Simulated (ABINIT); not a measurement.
AgBr (Fm-3m), treated twice.

The database entry behind the starting cell differs from later determinations by our own check (about 0.6 % short of the room-temperature cell), so it need not match the best structure at ambient conditions.

```xyz
2
Lattice="0.0000 2.8702 2.8702 2.8702 0.0000 2.8702 2.8702 2.8702 0.0000" Properties=species:S:1:pos:R:3 pbc="T T T"
Ag    0.0000    0.0000    0.0000
Br    2.8702    2.8702    2.8702
```

The cell and positions come from the Crystallography Open Database and are kept as given unless a step says otherwise.

The first (ABINIT, G0W0 on PBE, norm-conserving files, 4×4×4 mesh, 89 bands, screening to 136.1 eV, Godby-Needs plasmon pole) moved the gap on the mesh from 0.67 eV to 1.58 eV.

Q: What gap does the second give (ABINIT, self-consistent COHSEX on PBE, norm-conserving files, 4×4×4 mesh, 89 bands, screening to 136.1 eV, static, carried to self-consistency)?

2.77 eV, that is +1.19 eV from the first. The static self-energy lacks the factor Z, and iterating it weakens the screening, so it overshoots.

The 4×4×4 mesh is coarse for this cell, which bears on the long-range parts of exchange and screening.

In the updated screening the q = 0 part is built from Kohn-Sham bands under a rigid shift, the other q from the quasiparticle levels.

Measured cost of this study's runs, whether or not they are used above (ABINIT, PBE, AgBr, 2 atoms, cutoff 37 Ha), all on 4 MPI ranks of AMD EPYC 9R45 (Zen 5), shared host:

| run | k-mesh | bands | screening cutoff | frequencies | runs | wall time |
| --- | --- | --- | --- | --- | --- | --- |
| SCF | 6×6×6 | – | – | – | 1 | 7.1 s |
| states at fixed density | 4×4×4 | 97 | – | – | 1 | 29 s |
| screening | 4×4×4 | 89 | 5 Ha | plasmon pole | 1 | 12 s |
| G0W0 self-energy | 4×4×4 | 89 | 5 Ha | plasmon pole | 1 | 5.3 s |
| self-consistent COHSEX self-energy, one cycle | 4×4×4 | 89 | 5 Ha | – | 9 | 37 to 39 s each |
| screening, one cycle | 4×4×4 | 89 | 5 Ha | – | 16 | 3.6 to 10 s each |

Each time is that of one step. Some steps read the files of earlier runs, which need not all be listed here.

[Paths, hosts, dates, memory and timing lines, banners, echoed tables and standing remarks are left out of the program output.]

[Logs are printed without paths, hosts, clocks, repeated set-up lines and the standing remarks that a program may print on its own settings, such as how far it seeks lower states.]

[Runs of the session that timed out or met a known fault of the program may be left out.]

[Hosts, paths, dates, database ids (printed as entryN), source tags and the programs' standing remarks are cut or masked in the printed files.]

[G0W0 gaps are taken among the corrected bands and points alone; a level outside them can change the order at an edge.]

[Where the unnamed code stands beside ABINIT at settings called matched, ABINIT's density can come from a denser mesh and the files from another edition; pairs whose starting gaps differed by over 0.03 eV were left out, so agreement reads better than it is.]
